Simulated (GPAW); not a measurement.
# Cost against accuracy in the optics of RbCl

How far do the settings move the optical read-outs of RbCl? The cell comes from an older database entry, whose edges can differ from later determinations, mostly by under a per cent.

Calculated with GPAW 26.7.0; DFT, LDA, plane-wave PAW (GPAW data sets), scalar-relativistic, RPA, optical limit.

The database entry behind the starting cell differs from later determinations by our own check (about 0.5 % short), so it need not match the best structure at ambient conditions.

## Step 1: Starting point

It takes space group Fm-3m (No. 225, cubic). Conventional cell: a = 6.548 Å, b = 6.548 Å, c = 6.548 Å, α = 90.00°, β = 90.00°, γ = 90.00°. Nearest to Rb lie 6 Cl at 3.27 Å. Nearest to Cl lie 6 Rb at 3.27 Å. Farther neighbours and most contacts between anions are not listed.

## Step 2: Ground state

The self-consistent density comes first; it also tells whether there is a gap, which decides the occupations and the need for a Drude term.

This step: DFT, LDA, plane-wave PAW (GPAW data sets), scalar-relativistic, ground state (GPAW 26.7.0).

Contents of gs.py:

```python
from ase import Atoms
from ase.dft.bandgap import bandgap
from gpaw import GPAW, PW, FermiDirac

atoms = Atoms(['Rb', 'Cl'],
              cell=[[0.000000000000, 3.274000000000, 3.274000000000],
                    [3.274000000000, 0.000000000000, 3.274000000000],
                    [3.274000000000, 3.274000000000, 0.000000000000]],
              scaled_positions=[[0.000000000000, 0.000000000000, 0.000000000000],
                                [0.500000000000, 0.500000000000, 0.500000000000]],
              pbc=[True, True, True])
atoms.calc = GPAW(mode=PW(450), xc='LDA', kpts={'size': (6, 6, 6), 'gamma': True},
                  occupations=FermiDirac(0.05), maxiter=150, txt='gs.txt')
print('energy (eV)', atoms.get_potential_energy())
print('Fermi level (eV)', atoms.calc.get_fermi_level())
print('valence electrons', atoms.calc.get_number_of_electrons())
print('gap (eV)', bandgap(atoms.calc, output=None)[0])
print('direct gap (eV)', bandgap(atoms.calc, direct=True, output=None)[0])
atoms.calc.write('gs.gpw')
```

Launch:

```sh
$ OMP_NUM_THREADS=1 python gs.py
```

Numbers of over 12 decimals in the logs are rounded to 6 here.

The log of the run:

```text
__  _  _
 | _ |_)|_||  |
 |__||  | ||/\| - 26.7.0

Versions:
  Python: 3.12.14
  ASE:    3.29.0
  Numpy:  2.5.5
  Scipy:  1.18.1
  Libxc:  7.0.0

Input parameters:
  mode=PW(ecut=450.000000),
  kpts=MonkhorstPack(size=(6, 6, 6), gamma=True),
  maxiter=150,
  occupations=Occupations(name='fermi-dirac', width=0.05, fixmagmom=False),
  xc=XC(name='LDA')

Diagonalizing LCAO Hamiltonian
Converting LCAO to pw mode

[...]
|          1 |       -12.358 |     2.000 |
|          2 |        -8.298 |     2.000 |
[...]
|          7 |        -0.422 |     2.000 |
|          8 |         4.175 |     0.000 |

Gap: 4.597 eV
Transition (v -> c):
  (s=0, k=0, n=7, [0.00, 0.00, 0.00]) -> (s=0, k=0, n=8, [0.00, 0.00, 0.00])
No difference between direct/indirect transitions

--- standard output ---
energy (eV) -7.204483
Fermi level (eV) 1.412414
valence electrons 16.0
gap (eV) 4.596766
direct gap (eV) 4.596766
[key lines of the parts left out:]
Converged in 8 steps
Free energy:      -7.204483
dipole moment: (-24.912619, -24.912619, -24.912619)  # |e|*Ang
```

It took 5 s on 1 thread of Arm Neoverse V1, shared host; peak memory 0.15 GiB.

This step gave:

- energy: -7.204 eV
- Fermi energy: 1.412 eV
- gap on the k-mesh: 4.597 eV
- direct gap on the mesh: 4.597 eV
- electrons: 16

There is a gap, 4.60 eV on this mesh (points off the mesh can give less), so no carriers' term is needed.

## Step 3: Bands for the response

At the fixed density, many empty bands are solved on the mesh of the response, since the spectrum sums over them.

This step: DFT, LDA, plane-wave PAW (GPAW data sets), scalar-relativistic, bands at fixed density (GPAW 26.7.0).

Contents of nscf.py:

```python
from ase.dft.bandgap import bandgap
from gpaw import GPAW, FermiDirac

calc = GPAW('gs.gpw').fixed_density(kpts={'size': (10, 10, 10), 'gamma': True}, nbands=49, convergence={'bands': 43},
                                    occupations=FermiDirac(0.001), txt='nscf.txt')
print('gap (eV)', bandgap(calc, output=None)[0])
print('direct gap (eV)', bandgap(calc, direct=True, output=None)[0])
print('top band over the Fermi level (eV)', min(calc.get_eigenvalues(kpt=k)[42] for k in range(len(calc.get_ibz_k_points()))) - calc.get_fermi_level())
calc.write('full.gpw', mode='all')
```

Launch:

```sh
$ OMP_NUM_THREADS=1 python nscf.py
```

The log of the run:

```text
Diagonalizing LCAO Hamiltonian
Converting LCAO to pw mode
convergence criteria:
- Maximum integral of absolute [eigenst]ate change: 4e-08 eV^2 / valence electron
maximum number of iterations: 150

SCF iterations
|iter     |      energy | eigst |  dens |
|iter:   1||             | +3.75 |       |
|iter:   2||             | +2.43 |       |
|iter:   3||             | +1.39 |       |
[...]
|iter:  12||             | -6.33 |       |
|iter:  13||             | -6.88 |       |
|iter:  14||             | -7.46c|       |
SCF steps: 14
  __  _  _
 | _ |_)|_||  |
 |__||  | ||/\| - 26.7.0

Versions:
  Python: 3.12.14
  ASE:    3.29.0
  Numpy:  2.5.5
  Scipy:  1.18.1
  Libxc:  7.0.0

Input parameters:
  mode=PW(ecut=450.000000),
  convergence={'bands': 43},
  gpts=array([24, 24, 24]),
  kpts=MonkhorstPack(size=(10, 10, 10), gamma=True),
  maxiter=150,
  nbands=49,
  occupations=Occupations(name='fermi-dirac', width=0.001, fixmagmom=False),
  parallel={},
  xc=XC(name='LDA')

--- standard output ---
gap (eV) 4.596766
direct gap (eV) 4.596766
top band over the Fermi level (eV) 30.655972
```

It took 86 s on 1 thread; peak memory 0.23 GiB.

## Step 4: Dielectric function, RPA

Transitions between filled and empty bands, summed over the zone, give the optical response, so mesh, band count and broadening shape it.

The induced potential is part of this response.

This step: DFT, LDA, plane-wave PAW (GPAW data sets), scalar-relativistic, RPA, optical limit (GPAW 26.7.0).

Contents of df.py:

```python
from gpaw.response.df import DielectricFunction

df = DielectricFunction('full.gpw', frequencies={'type': 'nonlinear', 'domega0': 0.03, 'omega2': 8},
                        ecut=50,
                        eta=0.2,
                        nbands=43,
                        txt='df.txt')
for direction in ['x']:
    df.get_dielectric_function(xc='RPA', direction=direction, filename=f'df_{direction}.csv')
```

Launch:

```sh
$ OMP_NUM_THREADS=1 python df.py
```

The log of the run:

```text
Using integrator: PointIntegrator
NonLinearFrequencyDescriptor(from 0.000 to 59.487 eV, 487 points)
Nonperiodic BCs:  [False False False]
Using integrator: PointIntegrator
NonLinearFrequencyDescriptor(from 0.000 to 59.487 eV, 487 points)
Nonperiodic BCs:  [False False False]

Calculating chi0 body with:
    Ground state adapter containing:
    Number of spins: 1
    Number of kpoints: 1000
    Number of irreducible kpoints: 47
    Number of completely occupied states: 8
    Number of partially occupied states: 8

    Linear response parametrization:
    q_c: [0.0, 0.0, 0.0]
[...]
Calculating chi0 optical extensions with:
    Ground state adapter containing:
    Number of spins: 1
    Number of kpoints: 1000
    Number of irreducible kpoints: 47
    Number of completely occupied states: 8
    Number of partially occupied states: 8

    Linear response parametrization:
    Number of frequency points: 487
    Planewave cutoff: 50.0
    Number of bands: 43
    Number of planewaves: 59
    Broadening (eta): 0.2
Integrating chi0 head and wings.

Symmetries of q_c:
    Direct symmetries (Uq -> q): 48
    Indirect symmetries (TUq -> q): 0
In total 48 allowed symmetries.

47 groups of equivalent kpoints. 95.3% reduction.

Integral kind: spectral function wings
```

Run time: 12 s. Hardware: 1 thread; peak memory 0.3 GiB.

This step gave:

| Quantity | Value |
| --- | --- |
| electronic dielectric constant ε∞, mean over x, y and z (by symmetry where fewer were run) | 2.298 |
| main peak of Im epsilon, first axis | 10.23 eV |
| centre of weight of the strongest loss peak in the window | 11.97 eV |

Values under the direct gap are tails of Lorentzian lines. The Im ε, E ∥ x by photon energy; read off at these points:

```tsv
photon energy (eV)	Im ε, E ∥ x
0.00	0
0.50	0.00303
1.00	0.00625
1.50	0.00986
2.00	0.0142
2.50	0.0197
3.00	0.0274
3.50	0.0395
4.00	0.0634
4.50	0.150
5.00	0.426
5.50	0.682
6.00	0.912
6.50	1.15
7.00	1.54
7.50	2.08
7.67	2.22
8.00	1.82
8.50	1.06
9.00	1.02
9.50	1.80
10.00	2.15
10.24	2.32
10.50	2.24
11.00	1.87
11.50	1.21
12.00	0.841
12.50	0.780
13.00	0.773
13.50	0.669
14.00	0.647
14.50	0.594
```

## Step 5: Fewer bands

The geometry of step 4 again, with the band count changed.

How many empty bands does the window need?

df.py, as its differences from that of step 4:

```diff
@@ -5,3 +5,3 @@
                         eta=0.2,
-                        nbands=43,
+                        nbands=19,
                         txt='df.txt')
```

Launch:

```sh
$ OMP_NUM_THREADS=1 python df.py
```

The log of the run:

```text
Using integrator: PointIntegrator
NonLinearFrequencyDescriptor(from 0.000 to 42.001 eV, 442 points)
Nonperiodic BCs:  [False False False]
Using integrator: PointIntegrator
NonLinearFrequencyDescriptor(from 0.000 to 42.001 eV, 442 points)
Nonperiodic BCs:  [False False False]

Calculating chi0 body with:
    Ground state adapter containing:
    Number of spins: 1
    Number of kpoints: 1000
    Number of irreducible kpoints: 47
    Number of completely occupied states: 8
    Number of partially occupied states: 8

    Linear response parametrization:
    q_c: [0.0, 0.0, 0.0]
[...]
Calculating chi0 optical extensions with:
    Ground state adapter containing:
    Number of spins: 1
    Number of kpoints: 1000
    Number of irreducible kpoints: 47
    Number of completely occupied states: 8
    Number of partially occupied states: 8

    Linear response parametrization:
    Number of frequency points: 442
    Planewave cutoff: 50.0
    Number of bands: 19
    Number of planewaves: 59
    Broadening (eta): 0.2
Integrating chi0 head and wings.

Symmetries of q_c:
    Direct symmetries (Uq -> q): 48
    Indirect symmetries (TUq -> q): 0
In total 48 allowed symmetries.

47 groups of equivalent kpoints. 95.3% reduction.

Integral kind: spectral function wings
```

Wall time 6.3 s (1 thread); peak memory 0.28 GiB.

This step gave:

| Quantity | Value |
| --- | --- |
| electronic dielectric constant ε∞, mean over x, y and z (by symmetry where fewer were run) | 2.277 |

The runs together. The Im ε by photon energy; read off at these points:

```tsv
photon energy (eV)	base run	fewer bands
0.00	0	0
0.50	0.00303	0.00303
1.00	0.00625	0.00624
1.50	0.00986	0.00985
2.00	0.0142	0.0142
2.50	0.0197	0.0197
3.00	0.0274	0.0273
3.50	0.0395	0.0394
4.00	0.0634	0.0634
4.50	0.150	0.150
5.00	0.426	0.428
5.50	0.682	0.686
6.00	0.912	0.911
6.50	1.15	1.14
7.00	1.54	1.52
7.50	2.08	2.05
7.67	2.22	2.19
8.00	1.82	1.81
8.50	1.06	1.05
9.00	1.02	0.967
9.50	1.80	1.69
10.00	2.15	2.02
10.24	2.32	2.18
10.50	2.24	2.15
10.81	2.16	2.19
11.00	1.87	-
11.50	1.21	-
12.00	0.841	-
12.50	0.780	-
13.00	0.773	-
13.50	0.669	-
14.00	0.647	-
14.50	0.594	-
```

ε∞ goes from 2.30 to 2.28, at about the same cost with the bands' step included (this step alone took 6.3 s, against 12 s).

## Step 6: ALDA kernel

The adiabatic LDA kernel adds short-range exchange and correlation to the response; in crystals it binds no excitons.

This step: DFT, LDA, plane-wave PAW (GPAW data sets), scalar-relativistic, linear-response TDDFT with the ALDA kernel, optical limit (GPAW 26.7.0).

Contents of df.py:

```python
from gpaw.response.df import DielectricFunction

df = DielectricFunction('full.gpw', frequencies={'type': 'nonlinear', 'domega0': 0.03, 'omega2': 8},
                        ecut=50,
                        eta=0.2,
                        nbands=43,
                        txt='df.txt')
for direction in ['x']:
    df.get_dielectric_function(xc='ALDA', direction=direction, filename=f'df_{direction}.csv')
```

Launch:

```sh
$ OMP_NUM_THREADS=1 python df.py
```

The log of the run:

```text
Using integrator: PointIntegrator
NonLinearFrequencyDescriptor(from 0.000 to 59.487 eV, 487 points)
Nonperiodic BCs:  [False False False]
Using integrator: PointIntegrator
NonLinearFrequencyDescriptor(from 0.000 to 59.487 eV, 487 points)
Nonperiodic BCs:  [False False False]

Calculating chi0 body with:
    Ground state adapter containing:
    Number of spins: 1
    Number of kpoints: 1000
    Number of irreducible kpoints: 47
    Number of completely occupied states: 8
    Number of partially occupied states: 8

    Linear response parametrization:
    q_c: [0.0, 0.0, 0.0]
[...]
Calculating chi0 optical extensions with:
    Ground state adapter containing:
    Number of spins: 1
    Number of kpoints: 1000
    Number of irreducible kpoints: 47
    Number of completely occupied states: 8
    Number of partially occupied states: 8

    Linear response parametrization:
    Number of frequency points: 487
    Planewave cutoff: 50.0
    Number of bands: 43
    Number of planewaves: 59
    Broadening (eta): 0.2
Integrating chi0 head and wings.

Symmetries of q_c:
    Direct symmetries (Uq -> q): 48
    Indirect symmetries (TUq -> q): 0
In total 48 allowed symmetries.

47 groups of equivalent kpoints. 95.3% reduction.

Integral kind: spectral function wings
```

It took 14 s on 1 thread; peak memory 0.7 GiB.

This step gave:

| Property | Result |
| --- | --- |
| electronic dielectric constant ε∞, mean over x, y and z (by symmetry where fewer were run) | 2.428 |
| main peak of Im epsilon, first axis | 10.18 eV |
| centre of weight of the strongest loss peak in the window | 11.59 eV |

The runs together. The Im ε by photon energy; read off at these points:

```tsv
photon energy (eV)	base run	ALDA kernel
0.00	0	0
0.50	0.00303	0.00356
1.00	0.00625	0.00734
1.50	0.00986	0.0116
2.00	0.0142	0.0167
2.50	0.0197	0.0234
3.00	0.0274	0.0328
3.50	0.0395	0.0478
4.00	0.0634	0.0779
4.50	0.150	0.188
5.00	0.426	0.540
5.50	0.682	0.885
6.00	0.912	1.23
6.50	1.15	1.53
7.00	1.54	1.96
7.44	2.02	2.35
7.50	2.08	2.34
7.67	2.22	2.22
8.00	1.82	1.59
8.50	1.06	0.993
9.00	1.02	1.15
9.50	1.80	2.18
10.00	2.15	2.38
10.17	2.30	2.49
10.24	2.32	2.47
10.50	2.24	2.31
11.00	1.87	1.72
11.50	1.21	1.08
12.00	0.841	0.754
12.50	0.780	0.736
13.00	0.773	0.770
13.50	0.669	0.714
14.00	0.647	0.760
14.50	0.594	0.770
```

ε∞ goes from 2.30 to 2.43, the main peak stays at 10.2 eV and the centre of weight of the strongest loss peak goes from 12.0 to 11.6 eV, at about the same cost with the bands' step included (this step alone took 14 s, against 12 s).

## Step 7: One more variant

In this try the input is made faulty on purpose, to show what that does.

This step: DFT, LDA, plane-wave PAW (GPAW data sets), scalar-relativistic, RPA, optical limit (GPAW 26.7.0).

Contents of df.py:

```python
from gpaw.response.df import DielectricFunction

df = DielectricFunction('full.gpw', frequencies={'type': 'nonlinear', 'domega0': 0.03, 'omega2': 8},
                        ecut=50,
                        eta=0.2,
                        nbands=9,
                        txt='df.txt')
for direction in ['x']:
    df.get_dielectric_function(xc='RPA', direction=direction, filename=f'df_{direction}.csv')
```

Launch:

```sh
$ OMP_NUM_THREADS=1 python df.py
```

The log of the run:

```text
Using integrator: PointIntegrator
NonLinearFrequencyDescriptor(from 0.000 to 31.274 eV, 399 points)
Nonperiodic BCs:  [False False False]
Using integrator: PointIntegrator
NonLinearFrequencyDescriptor(from 0.000 to 31.274 eV, 399 points)
Nonperiodic BCs:  [False False False]

Calculating chi0 body with:
    Ground state adapter containing:
    Number of spins: 1
    Number of kpoints: 1000
    Number of irreducible kpoints: 47
    Number of completely occupied states: 8
    Number of partially occupied states: 8

    Linear response parametrization:
    q_c: [0.0, 0.0, 0.0]
    Number of frequency points: 399
    Planewave cutoff: 50.0
    Number of bands: 9
    Number of planewaves: 59
    Broadening (eta): 0.2

Integrating chi0 body.

Symmetries of q_c:
    Direct symmetries (Uq -> q): 48
    Indirect symmetries (TUq -> q): 0
In total 48 allowed symmetries.

47 groups of equivalent kpoints. 95.3% reduction.

Integral kind: spectral function

Calculating chi0 optical extensions with:
    Ground state adapter containing:
    Number of spins: 1
    Number of kpoints: 1000
    Number of irreducible kpoints: 47
    Number of completely occupied states: 8
    Number of partially occupied states: 8

    Linear response parametrization:
    Number of frequency points: 399
    Planewave cutoff: 50.0
    Number of bands: 9
    Number of planewaves: 59
    Broadening (eta): 0.2
Integrating chi0 head and wings.

Symmetries of q_c:
    Direct symmetries (Uq -> q): 48
    Indirect symmetries (TUq -> q): 0
In total 48 allowed symmetries.

47 groups of equivalent kpoints. 95.3% reduction.

Integral kind: spectral function wings
```

Run time: 4 s. Hardware: 1 thread; peak memory 0.28 GiB.

The run finished. A setting was moved off its sound value on purpose, so it serves as a test and not as the result.

The fault put into the input: too few bands in the response.

The base run's input doesn't have this fault.

ε∞ goes from 2.30 to 1.42, the main peak, at 10.2 eV before, now lies at 7.58 eV and the centre of weight of the strongest loss peak goes from 12.0 to 8.34 eV, at about the same cost with the bands' step included (this step alone took 4 s, against 12 s).

The runs together. Table of Im ε by photon energy; read off at these points:

```tsv
photon energy (eV)	sound run	this run
0.00	0	0
0.50	0.00303	0.00185
1.00	0.00625	0.00385
1.50	0.00986	0.00617
2.00	0.0142	0.00908
2.50	0.0197	0.0130
3.00	0.0274	0.0189
3.50	0.0395	0.0289
4.00	0.0634	0.0502
4.50	0.150	0.133
5.00	0.426	0.404
5.50	0.682	0.667
6.00	0.912	0.928
6.50	1.15	1.14
7.00	1.54	1.35
7.50	2.08	1.73
7.61	2.18	1.74
7.67	2.22	1.70
8.00	1.82	0.755
8.50	1.06	0.194
9.00	1.02	0.0801
9.50	1.80	0.0468
10.00	2.15	0.0320
10.24	2.32	0.0278
10.50	2.24	0.0245
11.00	1.87	0.0208
11.50	1.21	0.0198
12.00	0.841	0.0225
12.50	0.780	0.0401
13.00	0.773	0.0772
13.50	0.669	0.120
14.00	0.647	0.284
14.50	0.594	0.486
```

## Step 8: Bootstrap kernel with scissors of 2 eV

The bootstrap kernel takes its long-range strength from the dielectric function itself, with no typed parameter.

This step: DFT, LDA, plane-wave PAW (GPAW data sets), scalar-relativistic, linear-response TDDFT with the bootstrap kernel, optical limit (GPAW 26.7.0).

Contents of df.py:

```python
from gpaw.response.df import DielectricFunction

df = DielectricFunction('full.gpw', frequencies={'type': 'nonlinear', 'domega0': 0.03, 'omega2': 8},
                        ecut=50,
                        eta=0.2,
                        nbands=43,
                        eshift=2,
                        txt='df.txt')
for direction in ['x']:
    df.get_dielectric_function(xc='Bootstrap', direction=direction, filename=f'df_{direction}.csv')
```

Launch:

```sh
$ OMP_NUM_THREADS=1 python df.py
```

The log of the run:

```text
Using integrator: PointIntegrator
NonLinearFrequencyDescriptor(from 0.000 to 59.487 eV, 487 points)
Nonperiodic BCs:  [False False False]
Using integrator: PointIntegrator
NonLinearFrequencyDescriptor(from 0.000 to 59.487 eV, 487 points)
Nonperiodic BCs:  [False False False]

Calculating chi0 body with:
    Ground state adapter containing:
    Number of spins: 1
    Number of kpoints: 1000
    Number of irreducible kpoints: 47
    Number of completely occupied states: 8
    Number of partially occupied states: 8

    Linear response parametrization:
    q_c: [0.0, 0.0, 0.0]
[...]
Calculating chi0 optical extensions with:
    Ground state adapter containing:
    Number of spins: 1
    Number of kpoints: 1000
    Number of irreducible kpoints: 47
    Number of completely occupied states: 8
    Number of partially occupied states: 8

    Linear response parametrization:
    Number of frequency points: 487
    Planewave cutoff: 50.0
    Number of bands: 43
    Number of planewaves: 59
    Broadening (eta): 0.2
Integrating chi0 head and wings.

Symmetries of q_c:
    Direct symmetries (Uq -> q): 48
    Indirect symmetries (TUq -> q): 0
In total 48 allowed symmetries.

47 groups of equivalent kpoints. 95.3% reduction.

Integral kind: spectral function wings
```

It took 12 s on 1 thread; peak memory 0.3 GiB.

This step gave:

```
electronic dielectric constant ε∞, mean over x, y and z (by symmetry where fewer were run) : 2.665
main peak of Im epsilon, first axis                                                        : 8.670 eV
```

The runs together. Im ε against photon energy; read off at these points:

```tsv
photon energy (eV)	base run	bootstrap kernel with scissors of 2 eV
0.00	0	0
0.50	0.00303	0.00337
1.00	0.00625	0.00687
1.50	0.00986	0.0107
2.00	0.0142	0.0149
2.50	0.0197	0.0200
3.00	0.0274	0.0261
3.50	0.0395	0.0339
4.00	0.0634	0.0444
4.50	0.150	0.0595
5.00	0.426	0.0829
5.50	0.682	0.124
6.00	0.912	0.219
6.50	1.15	0.617
7.00	1.54	1.81
7.50	2.08	2.83
7.67	2.22	2.77
8.00	1.82	4.02
8.50	1.06	3.91
8.64	0.908	4.25
9.00	1.02	3.67
9.50	1.80	3.13
10.00	2.15	1.84
10.24	2.32	1.59
10.50	2.24	1.38
11.00	1.87	2.20
11.40	1.29	3.23
11.50	1.21	3.18
12.00	0.841	2.42
12.50	0.780	1.80
13.00	0.773	1.18
13.50	0.669	0.871
14.00	0.647	0.724
14.50	0.594	0.766
```

ε∞ goes from 2.30 to 2.67 and the main peak, at 10.2 eV before, now lies at 8.67 eV, at about the same cost with the bands' step included (this step alone took 12 s, against 12 s). Kernel and scissors change together here, so their effects are mixed.

[end of part 1 of 2]

[Machine, clock and banner lines and Python warnings are left out of the logs.]

[Logs are printed without paths, hosts, clocks, repeated set-up lines and the standing remarks that a program may print on its own settings, such as how far it seeks lower states.]

[Hosts, paths, dates, database ids (printed as entryN), source tags and the programs' standing remarks are cut or masked in the printed files.]
